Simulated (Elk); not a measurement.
## GdPd3: which magnetic order is lowest

A self-consistent run ends on one state, which hangs on the start. Several orders of GdPd3 are started in Elk and their energies compared.

Program: Elk 11.2.3 (patched build). Level of theory: PBE with U = 6.00 eV on Gd f; all-electron APW+lo, Dirac cores, scalar-relativistic bands. Results are calculated unless marked as measured.

The database entry behind the starting cell differs from later determinations by our own check (about 0.3 % short), so it need not match the best structure at ambient conditions.

### 1. Set-up

It takes space group Pm-3m (No. 221, cubic). The conventional cell has a = 4.080 Å, b = 4.080 Å, c = 4.080 Å, α = 90.00°, β = 90.00°, γ = 90.00°. Nearest to Gd lie 12 Pd at 2.88 Å. Pd has 4 Gd at 2.88 Å and 8 Pd at 2.88 Å nearest. Farther neighbours are not listed.

### 2. Start 1: ferro +

Parallel moments need no larger cell; this start tests for a ferromagnetic state only. A Hubbard U of customary size acts on the open shell; it was not fitted to this crystal.

Moments are seeded by fields in the spheres (the last three columns under atoms), set against the wanted direction and reduced each loop.

Contents of elk.in:

```
tasks
  0

xctype
  20

rgkmax
  7.0

nempty
  8

swidth
  0.001837

reducebf
  0.6

epsengy
  1e-05

maxscl
  100

lmaxi
  3

spinpol
  .true.

sppath
  './'

avec
  7.71008258847 0.00000000000 0.00000000000
  0.00000000000 7.71008258847 0.00000000000
  0.00000000000 0.00000000000 7.71008258847

atoms
  2
  'Gd.in'
  1
  0.0000000000 0.0000000000 0.0000000000   0.000000 0.000000 -0.500000
  'Pd.in'
  3
  0.0000000000 0.5000000000 0.5000000000   0.000000 0.000000 0.000000
  0.5000000000 0.0000000000 0.5000000000   0.000000 0.000000 0.000000
  0.5000000000 0.5000000000 0.0000000000   0.000000 0.000000 0.000000

ngridk
  10 10 10

dft+u
  1 1
  1 3 0.220496 0.000000
```

Launch:

```
$ OMP_NUM_THREADS=4 elk
```

Numbers of over 12 decimals in the logs are rounded to 6 here.

Log:

```text
Warning(init1): few empty states an atom for a second variation :    8.000000000
 they are its basis, with spin, DFT+U, afieldc (12 by default), in Hartree-Fock and RDMFT; 30 and more for pressures
Warning(gndstate): forces or DFT+U at lmaxo under 8 : 6
  [figures from our tests cut]: type lmaxo 8 and lmaxapw 10

--- INFO.OUT ---
┌─────────────────────────┐
│ Elk code version 11.2.3 │
└─────────────────────────┘

All units are atomic (Hartree, Bohr, etc.)

┌─────────────────────────────────────────────────┐
│ Ground-state run starting from atomic densities │
└─────────────────────────────────────────────────┘

Lattice vectors :
   7.710082588       0.000000000       0.000000000
   0.000000000       7.710082588       0.000000000
   0.000000000       0.000000000       7.710082588

Reciprocal lattice vectors :
  0.8149309991       0.000000000       0.000000000
   0.000000000      0.8149309991       0.000000000
   0.000000000       0.000000000      0.8149309991

Unit cell volume      :    458.3287393
Brillouin zone volume :   0.5412058903

Muffin-tin inner radius fraction :   0.1000000000E-01

Nuclei treated as point charges

Species : 1 (Gd)
 parameters loaded from : Gd.in
 name : gadolinium
 nuclear charge    :   -64.00000000
 electronic charge :    64.00000000
 atomic mass :    286649.2145
 muffin-tin radius :    2.800000000
 number of radial points in muffin-tin :   1393
 inner part over the whole radius :   0.9992705866E-02
 number on inner part of muffin-tin    :    998
 approximate nuclear radius :   0.9600684756E-04
 number of mesh points to nuclear radius :    511
 atomic positions (lattice), magnetic fields (Cartesian) :
  1 :   0.00000000  0.00000000  0.00000000    0.00000000  0.00000000 -0.50000000

Species : 2 (Pd)
 parameters loaded from : Pd.in
 name : palladium
 nuclear charge    :   -46.00000000
 electronic charge :    46.00000000
 atomic mass :    193991.7927
 muffin-tin radius :    2.600000000
 number of radial points in muffin-tin :    993
 inner part over the whole radius :   0.9945321312E-02
 number on inner part of muffin-tin    :    707
 approximate nuclear radius :   0.8586907259E-04
 number of mesh points to nuclear radius :    353
 atomic positions (lattice), magnetic fields (Cartesian) :
  1 :   0.00000000  0.50000000  0.50000000    0.00000000  0.00000000  0.00000000
  2 :   0.50000000  0.00000000  0.50000000    0.00000000  0.00000000  0.00000000
  3 :   0.50000000  0.50000000  0.00000000    0.00000000  0.00000000  0.00000000

Total number of atoms per unit cell :    4
Total muffin-tin volume :    312.8188525
 ratio of muffin-tin to unit cell volume :   0.6825207011

Spin treatment :
 spin-polarised
 global magnetic field (Cartesian) :    0.000000000       0.000000000       0.000000000
 collinear magnetisation in z-direction

Number of Bravais lattice symmetries :   48
Number of crystal symmetries         :   48
Crystal has inversion symmetry
Real symmetric eigensolver will be used

k-point grid :     10    10    10
k-point offset :    0.000000000       0.000000000       0.000000000
k-point set is reduced with full crystal symmetry group
Total number of k-points :       56

Muffin-tin radius times maximum |G+k| :    7.000000000
 using average radius
Maximum |G+k| for APW functions       :    2.641509434
Maximum (1/2)|G+k|²                   :    3.488786045
Maximum |G| for potential and density :    12.00000000
Constant for pseudocharge density :    8
 order of it for each species :   15  15
 order of it for pair densities of each species (exact exchange by exxq0 0: 15) :   11   9
Radial integration step length :    1

G-vector grid sizes :     30    30    30
Number of G-vectors :    13301

Maximum angular momentum used for
 APW functions            :    8
 outer part of muffin-tin :    6
 inner part of muffin-tin :    3

Total nuclear charge    :   -202.0000000
Total core charge       :    130.0000000
Total valence charge    :    72.00000000
Total excess charge     :    0.000000000
Total electronic charge :    202.0000000

Effective Wigner radius, rₛ :   0.8151653367

Number of empty states         :     32
Total number of valence states :    138
Total number of core states    :    130

Third-order local-orbitals added for an l without core states : T
Total number of local-orbitals :     88

Exchange-correlation functional :     20     0     0
 Perdew-Burke-Ernzerhof, Phys. Rev. Lett. 77, 3865 (1996)
 gradient requirement :    1
 generalised gradient approximation (GGA)

DFT+U calculation
 fully localised limit (FLL)
 see Phys. Rev. B 52, R5467 (1995)
 species : 1 (Gd), l = 3, U =   0.22049600, J =   0.00000000

Smearing type :    3
 Fermi-Dirac
Smearing width :   0.1837000000E-02
Effective electronic temperature (K) :    580.0787206

Mixing type :    3
 Broyden mixing, J. Phys. A: Math. Gen. 17, L317 (1984)

Kohn-Sham potential initialised from atomic data

┌──────────────────────────────┐
│ Self-consistent loop started │
└──────────────────────────────┘

┌─────────────────┐
│ Loop number : 1 │
└─────────────────┘

Energies :
 Fermi                       :     0.159200
 sum of occupied eigenvalues :     -16007.898446651
 electron kinetic            :      28163.139738749
 core electron kinetic       :      27382.231084315
 Coulomb                     :     -53877.840357274
 Coulomb potential           :     -43034.186277497
 nuclear-nuclear             :     -3068.5850658983
 electron-nuclear            :     -58675.432562517
 Hartree                     :      7866.1772711414
 Madelung                    :     -32360.747218526
 xc potential                :     -1136.8009044338
 xc effective B-field        :    -0.51745562450717E-02
 external B-field            :      0.000000
 exchange                    :     -675.07600376271
 correlation                 :     -11.167907759461
 DFT+U                       :      1.452943
 electron entropic           :    -0.21444190577786E-02
 total energy                :     -26399.493731760
 (external B-field energy excluded from total)

Density of states at Fermi energy :    195.7047973
 (states/Hartree/unit cell)

Estimated indirect band gap :   0.4145560401E-03
 from k-point 6 to k-point 9
Estimated direct band gap   :   0.5061813628E-03
 at k-point 6

Charges :
 core                        :    130.0000000
 valence                     :    72.00000000
 interstitial                :    4.873946330
 muffin-tins (core leakage)
  species : 1 (Gd)
   atom 1                    :    69.86329317     (  0.9999147828E-05)
  species : 2 (Pd)
   atom 1                    :    42.42092017     ( -0.6894040787E-06)
   atom 2                    :    42.42092017     ( -0.6894040787E-06)
   atom 3                    :    42.42092017     ( -0.6894040787E-06)
 total in muffin-tins        :    197.1260537
 total calculated charge     :    201.9979802
 total charge                :    202.0000000
 error                       :   0.2019847313E-02

Moments :
 interstitial                :   0.6357309332E-01
 muffin-tins
  species : 1 (Gd)
   atom 1                    :   0.7112803525
  species : 2 (Pd)
   atom 1                    :   0.4897484009E-01
   atom 2                    :   0.4897484009E-01
   atom 3                    :   0.4897484009E-01
 total in muffin-tins        :   0.8582048727
 total moment                :   0.9217779660

┌─────────────────┐
│ Loop number : 2 │
└─────────────────┘

Energies :
 Fermi                       :     0.151001
 sum of occupied eigenvalues :     -16007.175166929
 electron kinetic            :      28148.506616200
 core electron kinetic       :      27368.251591293
 Coulomb                     :     -53880.714307167
 Coulomb potential           :     -43027.725037791
 nuclear-nuclear             :     -3068.5850658983
 electron-nuclear            :     -58687.857525790
 Hartree                     :      7875.7282845217
 Madelung                    :     -32366.851788271
 xc potential                :     -1127.9299518490
 xc effective B-field        :    -0.19232955961497E-02
 external B-field            :      0.000000
 exchange                    :     -675.42197560749
 correlation                 :     -11.167112792185
 DFT+U                       :      1.502672
 electron entropic           :    -0.21775788590376E-02
 total energy                :     -26417.296284967
 (external B-field energy excluded from total)

Density of states at Fermi energy :    196.5909809
 (states/Hartree/unit cell)

Estimated indirect band gap :   0.7071120046E-04
 from k-point 45 to k-point 20
Estimated direct band gap   :   0.1050193363E-02
 at k-point 6

Charges :
 core                        :    130.0000000
 valence                     :    72.00000000
 interstitial                :    4.710925192
 muffin-tins (core leakage)
  species : 1 (Gd)
   atom 1                    :    69.78402763     (  0.1058430817E-04)
  species : 2 (Pd)
   atom 1                    :    42.50168239     ( -0.6894441889E-06)
   atom 2                    :    42.50168239     ( -0.6894441889E-06)
   atom 3                    :    42.50168239     ( -0.6894441889E-06)
 total in muffin-tins        :    197.2890748
 total calculated charge     :    201.9979245
 total charge                :    202.0000000
 error                       :   0.2075532309E-02

Moments :
 interstitial                :   0.6504289860E-01
 muffin-tins
  species : 1 (Gd)
   atom 1                    :   0.4310471726
  species : 2 (Pd)
   atom 1                    :   0.5331757996E-01
   atom 2                    :   0.5331757996E-01
   atom 3                    :   0.5331757996E-01
 total in muffin-tins        :   0.5909999125
 total moment                :   0.6560428111

RMS change in Kohn-Sham potential (target) :    3.450745811     (  0.1000000000E-05)
Absolute change in total energy (target)   :    17.80255321     (  0.1000000000E-04)

[... loops 3 to 28 left out ...]

┌──────────────────┐
│ Loop number : 29 │
└──────────────────┘

Energies :
 Fermi                       :     0.292433
 sum of occupied eigenvalues :     -15991.317356042
 electron kinetic            :      28112.241947852
 core electron kinetic       :      27383.600100982
 Coulomb                     :     -53851.657679648
 Coulomb potential           :     -43211.789151538
 nuclear-nuclear             :     -3068.5850658983
 electron-nuclear            :     -58450.947875343
 Hartree                     :      7667.8752615936
 Madelung                    :     -32245.763103878
 xc potential                :     -891.08422159095
 xc effective B-field        :    -0.685929
 external B-field            :      0.000000
 exchange                    :     -672.08194066115
 correlation                 :     -11.051735110878
 DFT+U                       :     0.772136
 electron entropic           :    -0.35040933966852E-03
 total energy                :     -26421.777622235
 (external B-field energy excluded from total)

Density of states at Fermi energy :    28.50615546
 (states/Hartree/unit cell)

Estimated indirect band gap :   0.1744494702E-02
 from k-point 5 to k-point 49
Estimated direct band gap   :   0.6860468268E-02
 at k-point 16

Charges :
 core                        :    130.0000000
 valence                     :    72.00000000
 interstitial                :    4.052612635
 muffin-tins (core leakage)
  species : 1 (Gd)
   atom 1                    :    62.33932316     (  0.1003555692E-04)
  species : 2 (Pd)
   atom 1                    :    45.20268807     ( -0.6896903777E-06)
   atom 2                    :    45.20268807     ( -0.6896903777E-06)
   atom 3                    :    45.20268807     ( -0.6896903777E-06)
 total in muffin-tins        :    197.9473874
 total calculated charge     :    201.9980133
 total charge                :    202.0000000
 error                       :   0.1986679514E-02

Moments :
 interstitial                :   0.1067856638
 muffin-tins
  species : 1 (Gd)
   atom 1                    :    7.096765386
  species : 2 (Pd)
   atom 1                    :  -0.2918423844E-01
   atom 2                    :  -0.2918423844E-01
   atom 3                    :  -0.2918423844E-01
 total in muffin-tins        :    7.009212671
 total moment                :    7.115998335

RMS change in Kohn-Sham potential (target) :   0.2552098929E-06 (  0.1000000000E-05)
Absolute change in total energy (target)   :   0.6516860594E-05 (  0.1000000000E-04)

Convergence targets achieved

┌──────────────────┐
│ Loop number : 30 │
└──────────────────┘

Energies :
 Fermi                       :     0.292433
 sum of occupied eigenvalues :     -15991.317355299
 electron kinetic            :      28112.241943761
 core electron kinetic       :      27383.600100929
 Coulomb                     :     -53851.657679107
 Coulomb potential           :     -43211.789151679
 nuclear-nuclear             :     -3068.5850658983
 electron-nuclear            :     -58450.947875675
 Hartree                     :      7667.8752624665
 Madelung                    :     -32245.763103268
 xc potential                :     -891.08421809479
 xc effective B-field        :    -0.685929
 external B-field            :      0.000000
 exchange                    :     -672.08194054599
 correlation                 :     -11.051735135816
 DFT+U                       :     0.772136
 electron entropic           :    -0.35041186714656E-03
 total energy                :     -26421.777625717
 (external B-field energy excluded from total)

Density of states at Fermi energy :    28.50648666
 (states/Hartree/unit cell)

Estimated indirect band gap :   0.1745131567E-02
 from k-point 5 to k-point 49
Estimated direct band gap   :   0.6860164460E-02
 at k-point 16

Charges :
 core                        :    130.0000000
 valence                     :    72.00000000
 interstitial                :    4.052612355
 muffin-tins (core leakage)
  species : 1 (Gd)
   atom 1                    :    62.33932322     (  0.1003555972E-04)
  species : 2 (Pd)
   atom 1                    :    45.20268814     ( -0.6896908147E-06)
   atom 2                    :    45.20268814     ( -0.6896908147E-06)
   atom 3                    :    45.20268814     ( -0.6896908147E-06)
 total in muffin-tins        :    197.9473876
 total calculated charge     :    201.9980133
 total charge                :    202.0000000
 error                       :   0.1986679505E-02

Moments :
 interstitial                :   0.1067773651
 muffin-tins
  species : 1 (Gd)
   atom 1                    :    7.096759226
  species : 2 (Pd)
   atom 1                    :  -0.2917995370E-01
   atom 2                    :  -0.2917995370E-01
   atom 3                    :  -0.2917995370E-01
 total in muffin-tins        :    7.009219365
 total moment                :    7.115996730

┌──────────────────────────────┐
│ Self-consistent loop stopped │
└──────────────────────────────┘

Warning : forces or DFT+U at lmaxo under 8 : 6

Wrote STATE.OUT
```

Elapsed: 9.3 min, on 4 threads of Arm Neoverse V2, shared host; peak memory 0.58 GiB.

Spin moment in the muffin-tin sphere by atom:

```
atom  spin moment in the muffin-tin sphere (μB)
 Gd1                                       7.10
 Pd2                                      -0.03
 Pd3                                      -0.03
 Pd4                                      -0.03
```

Read from the output:

| Property | Result |
| --- | --- |
| density of states at the Fermi level | 1.048 states/eV/cell |
| moment between the spheres | 0.1068 μB |
| magnetization | 7.116 μB |
| final state | ferromagnetic |

After 30 cycles the largest moment stands at 7.10 μB.

(Part 1 of 2 ends here.)

[Logs and program files are shortened in this print: banners, set-up blocks, solver, clock and traceback lines can be left out without a mark of their own.]

[Logs are printed without paths, hosts, clocks, repeated set-up lines and the standing remarks that a program may print on its own settings, such as how far it seeks lower states.]

[Hosts, paths, dates, database ids (printed as entryN), source tags and the programs' standing remarks are cut or masked in the printed files.]

[Where a cell is said to come from a database of computed structures, the database is the Materials Project.]
